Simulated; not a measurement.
# Zn_Sr (−1) in a 54-atom cell of SrCl2 (Fm-3m)

How does the lattice of SrCl2 (Fm-3m) respond to Zn_Sr at charge −1, and which states lie at the filling edge? The model is a cell of 54 host atoms with 1 Sr taken out and 1 Zn put in.

Main program and level: unnamed code; plane-wave PAW DFT, PBEsol; relaxation and single points of a defect supercell at fixed charge in a uniform background.

### 1. Set-up

The cell holds 54 atoms: 17 Sr, 36 Cl and 1 Zn. Its edges and angles: a = 9.769 Å, b = 14.653 Å, c = 14.653 Å, α = 60.0°, β = 60.0°, γ = 60.0°. It derives from SrCl2 (space group Fm-3m). Nearest the centre at fractional (0.500, 0.333, 0.667): Zn43 at 0.00 Å, Cl8 at 2.99 Å, Cl42 at 2.99 Å, Cl5 at 2.99 Å, Cl32 at 2.99 Å, Cl36 at 2.99 Å, Cl18 at 2.99 Å, Cl14 at 2.99 Å. The cell carries charge −1.

Known beforehand: the electronic dielectric constant, 3.02, and the static one, 7.80, from a response run on this crystal (DFPT, PBEsol) at that run's own cell.

The cell's shortest repeat is 9.8 Å.

The run is spin-polarised, with the moment locked to 1 μB.

### 2. Relaxation, PBEsol

Random displacements of about 0.05 Å break the site symmetry at the start, so that the relaxation can reach a distorted minimum if there is one. Forces are taken at one point at (¼, ¼, ¼). The cell holds 1 electron more than the neutral one, with a uniform background that keeps it neutral on the whole. The electron count is odd, so at least one spin is unpaired; this run locks the moment at 1 μB.

The input, qm1_M1.relax/input.yaml:

```yaml
crystal:
  lattice:
    - [0.0, 6.90765922, 6.90765922]
    - [10.36148883, 0.0, 10.36148883]
    - [10.36148883, 10.36148883, 0.0]
  atoms:
    - { symbol: Sr, position: [0.0, 0.0, 0.0] }
    - { symbol: Cl, position: [0.375, 0.25, 0.25] }
    - { symbol: Cl, position: [0.125, 0.08333333, 0.08333333] }
    - { symbol: Sr, position: [0.0, 0.0, 0.33333333] }
    - { symbol: Cl, position: [0.375, 0.25, 0.58333333] }
    - { symbol: Cl, position: [0.125, 0.08333333, 0.41666667] }
    - { symbol: Sr, position: [0.0, 0.0, 0.66666667] }
    - { symbol: Cl, position: [0.375, 0.25, 0.91666667] }
    - { symbol: Cl, position: [0.125, 0.08333333, 0.75] }
    - { symbol: Sr, position: [0.0, 0.33333333, 0.0] }
    - { symbol: Cl, position: [0.375, 0.58333333, 0.25] }
    - { symbol: Cl, position: [0.125, 0.41666667, 0.08333333] }
    - { symbol: Sr, position: [0.0, 0.33333333, 0.33333333] }
    - { symbol: Cl, position: [0.375, 0.58333333, 0.58333333] }
    - { symbol: Cl, position: [0.125, 0.41666667, 0.41666667] }
    - { symbol: Sr, position: [0.0, 0.33333333, 0.66666667] }
    - { symbol: Cl, position: [0.375, 0.58333333, 0.91666667] }
    - { symbol: Cl, position: [0.125, 0.41666667, 0.75] }
    - { symbol: Sr, position: [0.0, 0.66666667, 0.0] }
    - { symbol: Cl, position: [0.375, 0.91666667, 0.25] }
    - { symbol: Cl, position: [0.125, 0.75, 0.08333333] }
    - { symbol: Sr, position: [0.0, 0.66666667, 0.33333333] }
    - { symbol: Cl, position: [0.375, 0.91666667, 0.58333333] }
    - { symbol: Cl, position: [0.125, 0.75, 0.41666667] }
    - { symbol: Sr, position: [0.0, 0.66666667, 0.66666667] }
    - { symbol: Cl, position: [0.375, 0.91666667, 0.91666667] }
    - { symbol: Cl, position: [0.125, 0.75, 0.75] }
    - { symbol: Sr, position: [0.5, 0.0, 0.0] }
    - { symbol: Cl, position: [0.875, 0.25, 0.25] }
    - { symbol: Cl, position: [0.625, 0.08333333, 0.08333333] }
    - { symbol: Sr, position: [0.5, 0.0, 0.33333333] }
    - { symbol: Cl, position: [0.875, 0.25, 0.58333333] }
    - { symbol: Cl, position: [0.625, 0.08333333, 0.41666667] }
    - { symbol: Sr, position: [0.5, 0.0, 0.66666667] }
    - { symbol: Cl, position: [0.875, 0.25, 0.91666667] }
    - { symbol: Cl, position: [0.625, 0.08333333, 0.75] }
    - { symbol: Sr, position: [0.5, 0.33333333, 0.0] }
    - { symbol: Cl, position: [0.875, 0.58333333, 0.25] }
    - { symbol: Cl, position: [0.625, 0.41666667, 0.08333333] }
    - { symbol: Sr, position: [0.5, 0.33333333, 0.33333333] }
    - { symbol: Cl, position: [0.875, 0.58333333, 0.58333333] }
    - { symbol: Cl, position: [0.625, 0.41666667, 0.41666667] }
    - { symbol: Zn, position: [0.5, 0.33333333, 0.66666667] }
    - { symbol: Cl, position: [0.875, 0.58333333, 0.91666667] }
    - { symbol: Cl, position: [0.625, 0.41666667, 0.75] }
    - { symbol: Sr, position: [0.5, 0.66666667, 0.0] }
    - { symbol: Cl, position: [0.875, 0.91666667, 0.25] }
    - { symbol: Cl, position: [0.625, 0.75, 0.08333333] }
    - { symbol: Sr, position: [0.5, 0.66666667, 0.33333333] }
    - { symbol: Cl, position: [0.875, 0.91666667, 0.58333333] }
    - { symbol: Cl, position: [0.625, 0.75, 0.41666667] }
    - { symbol: Sr, position: [0.5, 0.66666667, 0.66666667] }
    - { symbol: Cl, position: [0.875, 0.91666667, 0.91666667] }
    - { symbol: Cl, position: [0.625, 0.75, 0.75] }
  host:
    repeats: [2, 3, 3]
    atoms:
      - { symbol: Sr, position: [0.0, 0.0, 0.0] }
      - { symbol: Cl, position: [0.75, 0.75, 0.75] }
      - { symbol: Cl, position: [0.25, 0.25, 0.25] }
total_charge: -1
basis:
  ecutwfc: 420
  xc_grid: 2
hamiltonian:
  xc: pbesol
kpoints:
  mp_grid: { grid: [1, 1, 1], shift: [0.25, 0.25, 0.25] }
magnetization:
  spin_polarized: true
  initial_magnetization: 1
  spin_locking: { lock_magnetization: hard }
scf:
  occupations: { method: fixed }
  max_iter: 60
output:
  forces: true
  charged_corrections:
    epsilon: 3.02
    static_epsilon: 7.8
    defect_position: [0.5, 0.333333, 0.666667]
relax:
  f_tol: 0.02
  max_steps: 80
  random_displacement: { amplitude: 0.05, seed: 5457 }
checkpoint:
  write: "../qm1_M1.relax.run"
  compress: false
  write_wavefunctions: true
  write_every: 100000
```

Started as:

```
$ dft run input.yaml --threads 4 --pin off --max-ram 7536MiB --backend cpu --events-out ev --progress --plain --runs-dir out
```

Numbers of over 12 decimals in the logs are rounded to 6 here.

What it wrote:

```text
[... repeated set-up lines and file paths are left out, and long positions are rounded to six places ...]
Engine: dft, aarch64-unknown-linux-gnu
Pseudopotentials: kind: paw
Pseudopotential: Sr, paw, valence charge 10, recommended cutoff 420 eV (normal), Sr.paw
Pseudopotential: Cl, paw, valence charge 7, recommended cutoff 420 eV (normal), Cl.paw
Pseudopotential: Zn, paw, valence charge 12, recommended cutoff 420 eV (normal), Zn.paw
Functional definition: PBEsol
  exchange = pbesol_x
  correlation = pbesol_c
Crystal: 54 atoms, lattice volume = 1483.219 Å³
Basis set: ecut = 420 eV, 29085 PW (Γ), exchange–correlation on 144×200×200 points (8 copies of the dense FFT grid, shifted against one another)
Bands: 272, of which v1, the nominal top of the filled ones, is band 218 counted from 1 (217 counted from 0)
Symmetry: 1 space group operations
k-points: 1
Non-local potential: Sr, projectors of the file, l = 0: 3, l = 1: 2, l = 2: 2
Non-local potential: Cl, projectors of the file, l = 0: 2, l = 1: 2, l = 2: 2
Non-local potential: Zn, projectors of the file, l = 0: 2, l = 1: 2, l = 2: 3, l = 3: 1
PAW form: soft (Blöchl's): semilocal exchange-correlation on the pseudo side does not see the compensation charge
PAW frozen core: Sr, regenerated for the run's functional, and the local potential with it (the file was generated under x = pbe(κ = 0.804, μ = 0.219515), c = pbe(β = 0.066725))
PAW frozen core: Cl, regenerated for the run's functional, and the local potential with it (the file was generated under x = pbe(κ = 0.804, μ = 0.219515), c = pbe(β = 0.066725))
PAW frozen core: Zn, regenerated for the run's functional, and the local potential with it (the file was generated under x = pbe(κ = 0.804, μ = 0.219515), c = pbe(β = 0.066725))
PAW one-centre angular grid: Sr, 110 points (default); XC on 64 Gauss nodes
PAW one-centre angular grid: Cl, 110 points (default); XC on 64 Gauss nodes
PAW one-centre angular grid: Zn, 590 points (default); XC on 64 Gauss nodes
Initial density: superposition of atomic densities (chi_scale 0.1, normalization cell, long waves kept (reshape's long-wave potential 0.15 eV rms))
Starting moments: Σ|m| = 1 μB on 54 of 54 sites
Initial wavefunctions: pseudopotential atomic-orbital guess
Functional: x = pbesol(κ = 0.804, μ = 0.123457), c = pbesol(β = 0.046)
SCF iter   1: F=—  HF=-100982.621641 eV  |F-HF|=—  |Δ(HF+E_count)|=         —  Δρ=2.26e-2 (↑2.21e-2 ↓2.26e-2)  dr2=5.48e1  dr2_m=5.08e-2  M=1.000 μB ∫|m|=1.034 μB  β_m=0.30  ethr=3.10e-3  ⟨swp⟩=8.0  Hψ=1986  notcnv=0  defer=104
preconditioner: auto → Resta (q_TF=auto, 2.224 Å⁻¹)  ε∞=3.8  [insulator: Δε(μ)=1.184 eV  Ē_g=9.927 eV  n_scr=280 (ndim 8)  ℏωp=16.7 eV  f_vac=0.014  ε∞_Penn≈3.8]
spin=Collinear: Resta preconditioning applied to the charge; magnetization (m = ρ↑ − ρ↓) channel mixes plain (no charge-response kernel on spin).
SCF iter   2: F=—  HF=-100969.912638 eV  |F-HF|=—  |Δ(HF+E_count)|=    1.27e1  Δρ=1.38e-2 (↑1.34e-2 ↓1.38e-2)  dr2=2.28e1  dr2_m=3.36e-2  M=1.000 μB ∫|m|=1.045 μB  β_m=0.54  ethr=3.10e-3  ⟨swp⟩=3.0  Hψ=835  notcnv=0  defer=98
SCF iter   3: F=—  HF=-100961.085882 eV  |F-HF|=—  |Δ(HF+E_count)|=    8.83e0  Δρ=3.86e-3 (↑3.60e-3 ↓3.86e-3)  dr2=1.35e0  dr2_m=3.39e-3  M=1.000 μB ∫|m|=1.074 μB  β_m=0.67  ethr=3.10e-3  ⟨swp⟩=6.0  Hψ=1863  notcnv=0  defer=99
SCF iter   4: F=—  HF=-100960.933140 eV  |F-HF|=—  |Δ(HF+E_count)|=   1.53e-1  Δρ=2.80e-3 (↑2.80e-3 ↓2.46e-3)  dr2=3.51e-1  dr2_m=6.24e-4  M=1.000 μB ∫|m|=1.090 μB  β_m=0.63  ethr=3.11e-4  ⟨swp⟩=4.5  Hψ=690  notcnv=0  defer=105
SCF iter   5: F=—  HF=-100960.862298 eV  |F-HF|=—  |Δ(HF+E_count)|=   7.08e-2  Δρ=7.36e-4 (↑7.36e-4 ↓7.32e-4)  dr2=4.28e-2  dr2_m=6.94e-6  M=1.000 μB ∫|m|=1.088 μB  β_m=0.66  ethr=8.08e-5  ⟨swp⟩=3.5  Hψ=1045  notcnv=0  defer=105
SCF iter   6: F=—  HF=-100960.888827 eV  |F-HF|=—  |Δ(HF+E_count)|=   2.65e-2  Δρ=2.67e-4 (↑2.65e-4 ↓2.67e-4)  dr2=8.01e-3  dr2_m=4.32e-6  M=1.000 μB ∫|m|=1.089 μB  β_m=0.83  ethr=9.84e-6  ⟨swp⟩=3.0  Hψ=817  notcnv=0  defer=105
SCF iter   7: F=—  HF=-100960.908635 eV  |F-HF|=—  |Δ(HF+E_count)|=   1.98e-2  Δρ=9.43e-5 (↑9.43e-5 ↓8.71e-5)  dr2=6.79e-4  dr2_m=1.73e-6  M=1.000 μB ∫|m|=1.088 μB  β_m=0.89  ethr=1.84e-6  ⟨swp⟩=4.5  Hψ=758  notcnv=0  defer=105
SCF iter   8: F=—  HF=-100960.910978 eV  |F-HF|=—  |Δ(HF+E_count)|=   2.34e-3  Δρ=2.20e-5 (↑2.20e-5 ↓2.02e-5)  dr2=2.95e-5  dr2_m=1.40e-7  M=1.000 μB ∫|m|=1.088 μB  β_m=0.94  ethr=1.56e-7  ⟨swp⟩=3.0  Hψ=755  notcnv=0  defer=105
SCF iter   9: F=—  HF=-100960.911199 eV  |F-HF|=—  |Δ(HF+E_count)|=   2.21e-4  Δρ=5.92e-6 (↑5.92e-6 ↓5.08e-6)  dr2=1.27e-6  dr2_m=8.03e-9  M=1.000 μB ∫|m|=1.088 μB  β_m=0.97  ethr=2.30e-9  ⟨swp⟩=4.5  Hψ=1828  notcnv=0
SCF iter  10: F=-100960.911206 eV  HF=-100960.911206 eV  |F-HF|=2.89e-7  |Δ(HF+E_count)|=   6.84e-6  Δρ=1.17e-6 (↑1.15e-6 ↓1.17e-6)  dr2=9.59e-8  dr2_m=9.84e-11  M=1.000 μB ∫|m|=1.088 μB  ethr=2.92e-10  ⟨swp⟩=1.0  Hψ=1436  notcnv=0
SCF 1 converged in 10 iterations: F = -100960.911206 eV  dr2 = 9.59e-8
  greatest PAW one-centre occupation: 0.988 electrons in one spin orbital (limit 2), on the Zn atom at site 42 (counted from 0), in its partial waves of l = 2
relax step   1: F+E_penalty+E_count = -100960.91120611 eV  Δ(F+E_penalty+E_count) = +0.000e0 eV  max|allowed force component| = 4.687e-1 eV/Å  Δτ_max = 0.0000 Å  (10 SCF iters, dr2 threshold 1.00e-5 eV, accepted)
[... the SCF cycles and remarks between the steps are left out from here to the last step ...]
relax step   2: F+E_penalty+E_count = -100961.15849861 eV  Δ(F+E_penalty+E_count) = -2.473e-1 eV  max|allowed force component| = 2.982e-1 eV/Å  Δτ_max = 0.1612 Å  (7 SCF iters, dr2 threshold 1.37e-5 eV, accepted)
relax step   3: F+E_penalty+E_count = -100961.26226165 eV  Δ(F+E_penalty+E_count) = -1.038e-1 eV  max|allowed force component| = 6.321e-2 eV/Å  Δτ_max = 0.0582 Å  (6 SCF iters, dr2 threshold 5.56e-6 eV, accepted)
relax step   4: F+E_penalty+E_count = -100961.26839083 eV  Δ(F+E_penalty+E_count) = -6.129e-3 eV  max|allowed force component| = 2.759e-2 eV/Å  Δτ_max = 0.0124 Å  (7 SCF iters, accepted)
relax step   5: F+E_penalty+E_count = -100961.27117183 eV  Δ(F+E_penalty+E_count) = -2.781e-3 eV  max|allowed force component| = 2.153e-2 eV/Å  Δτ_max = 0.0198 Å  (8 SCF iters, accepted)
relax step   6: F+E_penalty+E_count = -100961.27326442 eV  Δ(F+E_penalty+E_count) = -2.093e-3 eV  max|allowed force component| = 2.685e-2 eV/Å  Δτ_max = 0.0435 Å  (8 SCF iters, accepted)
[...]
relax step  12: F+E_penalty+E_count = -100961.29852528 eV  Δ(F+E_penalty+E_count) = -2.279e-4 eV  max|allowed force component| = 2.894e-2 eV/Å  Δτ_max = 0.0845 Å  (8 SCF iters, accepted)
relax step  13: F+E_penalty+E_count = -100961.30143261 eV  Δ(F+E_penalty+E_count) = -2.907e-3 eV  max|allowed force component| = 8.623e-3 eV/Å  Δτ_max = 0.1354 Å  (8 SCF iters, accepted)
relax step  14: F+E_penalty+E_count = -100961.30120405 eV  Δ(F+E_penalty+E_count) = +2.286e-4 eV  max|allowed force component| = 2.298e-2 eV/Å  Δτ_max = 0.0456 Å  (8 SCF iters, rejected (line search))
relax step  15: F+E_penalty+E_count = -100961.30168558 eV  Δ(F+E_penalty+E_count) = -2.530e-4 eV  max|allowed force component| = 3.423e-3 eV/Å  Δτ_max = 0.0222 Å  (7 SCF iters, accepted)
SCF iter   1: F=—  HF=-100961.302032 eV  |F-HF|=—  |Δ(HF+E_count)|=         —  Δρ=3.22e-4 (↑1.50e-4 ↓3.22e-4)  dr2=1.80e-3  dr2_m=1.38e-4  M=1.000 μB ∫|m|=1.087 μB  β_m=0.30  ethr=4.12e-6  ⟨swp⟩=5.0  Hψ=1011  notcnv=0  defer=105
SCF iter   2: F=—  HF=-100961.301608 eV  |F-HF|=—  |Δ(HF+E_count)|=   4.24e-4  Δρ=2.15e-4 (↑9.39e-5 ↓2.15e-4)  dr2=7.00e-4  dr2_m=6.81e-5  M=1.000 μB ∫|m|=1.087 μB  β_m=0.55  ethr=4.14e-7  ⟨swp⟩=2.0  Hψ=810  notcnv=0  defer=105
SCF iter   3: F=—  HF=-100961.301369 eV  |F-HF|=—  |Δ(HF+E_count)|=   2.38e-4  Δρ=2.37e-5 (↑1.50e-5 ↓2.37e-5)  dr2=1.41e-5  dr2_m=1.90e-6  M=1.000 μB ∫|m|=1.087 μB  β_m=0.71  ethr=1.61e-7  ⟨swp⟩=3.0  Hψ=678  notcnv=0  defer=96
SCF iter   4: F=—  HF=-100961.301675 eV  |F-HF|=—  |Δ(HF+E_count)|=   3.05e-4  Δρ=1.22e-5 (↑1.22e-5 ↓1.17e-5)  dr2=5.11e-6  dr2_m=5.78e-8  M=1.000 μB ∫|m|=1.087 μB  β_m=0.60  ethr=3.23e-9  ⟨swp⟩=2.5  Hψ=850  notcnv=0  defer=96
SCF iter   5: F=—  HF=-100961.301672 eV  |F-HF|=—  |Δ(HF+E_count)|=   2.46e-6  Δρ=2.76e-6 (↑2.76e-6 ↓2.69e-6)  dr2=3.67e-7  dr2_m=1.94e-8  M=1.000 μB ∫|m|=1.087 μB  β_m=0.65  ethr=1.18e-9  ⟨swp⟩=2.5  Hψ=675  notcnv=0  defer=96
iter 6 did not close the SCF: its close was put off for a magnetic moment that had not settled (scf_convergence_deferred on its scf_iter line)
SCF iter   6: F=-100961.301672 eV  HF=-100961.301672 eV  |F-HF|=4.81e-8  |Δ(HF+E_count)|=   1.60e-7  Δρ=1.13e-6 (↑1.13e-6 ↓8.21e-7)  dr2=4.58e-8  dr2_m=4.88e-9  M=1.000 μB ∫|m|=1.087 μB  β_m=0.81  ethr=2.30e-11  ⟨swp⟩=4.5  Hψ=1648  notcnv=0
SCF iter   7: F=-100961.301672 eV  HF=-100961.301672 eV  |F-HF|=4.74e-9  |Δ(HF+E_count)|=   5.60e-8  Δρ=3.34e-7 (↑3.34e-7 ↓2.67e-7)  dr2=6.24e-9  dr2_m=2.87e-10  M=1.000 μB ∫|m|=1.087 μB  ethr=1.05e-11  ⟨swp⟩=2.0  Hψ=1523  notcnv=0
SCF 16 converged in 7 iterations: F = -100961.301672 eV  dr2 = 6.24e-9
relax step  16: F+E_penalty+E_count = -100961.30167229 eV  Δ(F+E_penalty+E_count) = +1.329e-5 eV  max|allowed force component| = 5.683e-3 eV/Å  Δτ_max = 0.0210 Å  (7 SCF iters, accepted)
NSCF: frozen V_eff on 1 k-points
the band table was solved once a step of the walk had ended and its energy, with any forces and stress, was formed, with the checks that follow a solve (2814 applications of the Hamiltonian). They found nothing against the state; [...]
SCF converged after 7 iterations
Stability checked in part: among states of this total moment the steps that led to this state did not find it unstable. No probe was made; neither looks for a lower state of another moment (fixed_total_moment; see scf.lower_state_search)
Magnetization: 1.0000 μB (218.0000 up, 217.0000 down)
Absolute magnetization: 1.0495 μB (∫|ρ↑−ρ↓|, with the PAW one-centre terms)
Spin contamination: 0.0018 ħ² per cell (⟨S²⟩ above its minimum at these occupations)
Per-site moments (μB) at R_I (Å): [(0.00035886, 1.218183), (3.6119790448251664e-5, 1.232124), (0.000936942, 1.226504), [... 51 left out ...]
Free energy (F): -100961.301672 eV
Harris-Foulkes:  -100961.301672 eV  (|F-HF|=4.74e-9)
Internal energy: -100961.301672 eV  (E = F + TS)
E sigma→0 (E₀):  -100961.301672 eV
Fermi energy:    5.867629 (↑ 5.867629, ↓ 3.256288) eV
--- Per-component energies (eV) ---
  E_band       = -2488.251093
  E_kinetic    = 10118.764185
  E_local      = -22483.714609  (includes V_loc(G=0)·N_el)
  E_nonlocal   = 5117.662746
  E_hartree    = 6486.577954
  E_xc         = -6893.496504
  E_vxc        = -7199.935004  (∫ρ·V_xc dr)
  E_paw        = -69856.899573  (= ΣΔE_a)
  E_vpaw       = -1014.186952  (= ΣTr[D̂ρ^β])
  E_aug_tail   = 0.003012  (compensation charges beyond the density's cutoff)
  E_ewald      = -23456.103701
  E_core_change = 5.904817  (= ΣΔE_core)
  E_smearing   = -0.000000  (= −TS)
  E_closure    = -0.000000  (closes the sum)
  E_deformation_potential = -11.669609  (in the stress; not in F)
  Σ components = -100961.301672   (vs F -100961.301672, Δ=0.00e0)
--- Forces (eV/Å), atoms counted from 1 ---
  atom   1  Sr    -0.00000529     0.00130499    -0.00057764
  atom   2  Cl    -0.00022831    -0.00017713    -0.00002437
  [... 2 atoms left out ...]
  atom   5  Cl     0.00062877    -0.00044445    -0.00109255
  [... 2 atoms left out ...]
  atom   8  Cl     0.00068780     0.00093124    -0.00115133
  [... 5 atoms left out ...]
  atom  14  Cl    -0.00103843     0.00089409    -0.00050579
  [... 3 atoms left out ...]
  atom  18  Cl     0.00020542    -0.00031331     0.00055815
  [... 13 atoms left out ...]
  atom  32  Cl    -0.00011020     0.00160849     0.00118072
  [... 3 atoms left out ...]
  atom  36  Cl    -0.00035871     0.00211444    -0.00212710
  [... 5 atoms left out ...]
  atom  42  Cl     0.00154730    -0.00078315     0.00105620
  atom  43  Zn    -0.00070487    -0.00568346     0.00152821
  [... 1 atom left out ...]
  atom  45  Cl     0.00101041     0.00116607     0.00165785
  [... 6 atoms left out ...]
  atom  52  Sr     0.00302277     0.00150611    -0.00060734
  [... 2 atoms left out ...]
  max |Σ_I F_I| component: 4.58e-6 eV/Å
--- Charged-cell corrections in eV (Makov–Payne, q = -1.000 e, ε = 7.800) ---
  F (periodic)     = -100961.301672  (uncorrected; the corrections below are reported, never added to it)
  E_corr1          = +0.226979  (monopole, q²α_M/2εL)
  F Makov-Payne    = -100961.074693  (F + E_corr1; no measured alignment; for a localised charge, not one spread in a band: unchecked)
  no potential alignment in this run, which stands beside a crystal: run the host's input off dft write-host-input, and read the two finished runs by dft place-levels (neither reads a slab, a wire or a sheet, whose cell leaves a vacuum)
--- Band table (eV) ---
  k-point 0 ↑: bands = ["-29.5689", "-29.5687", "-29.5542", "-29.5526", [... 264 left out ...] "10.5145", "10.5659", "10.6114", "10.6330"]
  k-point 0 ↓: bands = ["-29.5689", "-29.5687", "-29.5541", "-29.5525", [... 264 left out ...] "10.5380", "10.5717", "10.6271", "10.6466"]
--- Relaxed structure (16 steps of the walk, 14 accepted, 0 SCFs on fresh bases) ---
  F+E_penalty+E_count = -100961.30167229 eV   max|allowed force component| = 5.683e-3 eV/Å
  atoms:
    - { symbol: Sr, position: [-0.000713, -5.494739878642054e-5, 0.000151] }
    - { symbol: Cl, position: [0.372448, 0.250737, 0.250816] }
    [... 2 atoms left out ...]
    - { symbol: Cl, position: [0.370106, 0.246063, 0.580174] }
    [... 2 atoms left out ...]
    - { symbol: Cl, position: [0.376408, 0.249688, 0.917529] }
    [... 5 atoms left out ...]
    - { symbol: Cl, position: [0.370336, 0.591031, 0.581825] }
    [... 3 atoms left out ...]
    - { symbol: Cl, position: [0.111342, 0.419404, 0.753251] }
    [... 13 atoms left out ...]
    - { symbol: Cl, position: [0.874944, 0.249767, 0.585498] }
    [... 3 atoms left out ...]
    - { symbol: Cl, position: [0.625282, 0.083242, 0.751042] }
    [... 5 atoms left out ...]
    - { symbol: Cl, position: [0.628045, 0.418832, 0.409747] }
    - { symbol: Zn, position: [0.542113, 0.312715, 0.689488] }
    [... 1 atom left out ...]
    - { symbol: Cl, position: [0.626868, 0.415424, 0.751480] }
    [... 6 atoms left out ...]
    - { symbol: Sr, position: [0.497453, 0.665578, 0.665349] }
    [... 2 atoms left out ...]
```

The job ended after 16 min (4 threads of Arm Neoverse N1, shared host; peak memory 4.4 GiB).

Relaxation path:

| step | energy less that of the first step (eV) | largest force component (eV/Å) |
| --- | --- | --- |
| 1 | 0.0000 | 0.4687 |
| 2 | -0.2473 | 0.2982 |
| 3 | -0.3511 | 0.0632 |
| 4 | -0.3572 | 0.0276 |
| 5 | -0.3600 | 0.0215 |
| 6 | -0.3621 | 0.0269 |
| 7 | -0.3651 | 0.0347 |
| 8 | -0.3799 | 0.0327 |
| 9 | -0.3787 | 0.0817 |
| 10 | -0.3846 | 0.0207 |
| 11 | -0.3871 | 0.0079 |
| 12 | -0.3873 | 0.0289 |
| 13 | -0.3902 | 0.0086 |
| 14 | -0.3900 | 0.0230 |
| 15 | -0.3905 | 0.0034 |
| 16 | -0.3905 | 0.0057 |

Relaxation steps 9, 14 were tried and not accepted.

The atoms that moved most (Å, from the sites as typed, ahead of the random displacement, the mean shift of all atoms taken out):

| atom | dx | dy | dz | length |
| --- | --- | --- | --- | --- |
| Zn43 | 0.019 | 0.528 | 0.082 | 0.535 |
| Cl5 | -0.078 | -0.066 | -0.070 | 0.124 |
| Cl18 | 0.058 | -0.060 | -0.062 | 0.104 |
| Cl14 | 0.060 | -0.047 | 0.052 | 0.092 |
| Cl42 | -0.054 | -0.050 | 0.048 | 0.087 |
| Sr49 | 0.003 | 0.037 | -0.055 | 0.067 |
| Sr13 | 0.038 | -0.035 | -0.034 | 0.061 |
| Sr10 | -0.039 | -0.030 | 0.034 | 0.060 |

The largest force component ends at 0.0057 eV/Å, within the tolerance of 0.02 eV/Å. The energy fell by 0.39 eV, counted from the randomly displaced start.

Neighbours of Zn43 at the end:

| atom | distance (Å) |
| --- | --- |
| Cl45 | 2.672 |
| Cl32 | 2.683 |
| Cl8 | 2.764 |
| Cl36 | 2.784 |
| Cl14 | 3.363 |
| Cl42 | 3.379 |
| Cl18 | 3.461 |
| Cl5 | 3.499 |

[end of part 1 of 2]

[Logs are printed without paths, hosts, clocks, repeated set-up lines and the standing remarks that a program may print on its own settings, such as how far it seeks lower states.]

[Hosts, paths, dates, database ids (printed as entryN), source tags and the programs' standing remarks are cut or masked in the printed files.]

[A defect's name tells the site on which it was built; relaxed atoms can leave that site.]

[For some hosts the program warned that the k-mesh of the response run may be too coarse for force constants and the static dielectric constant; such warnings are not shown here.]
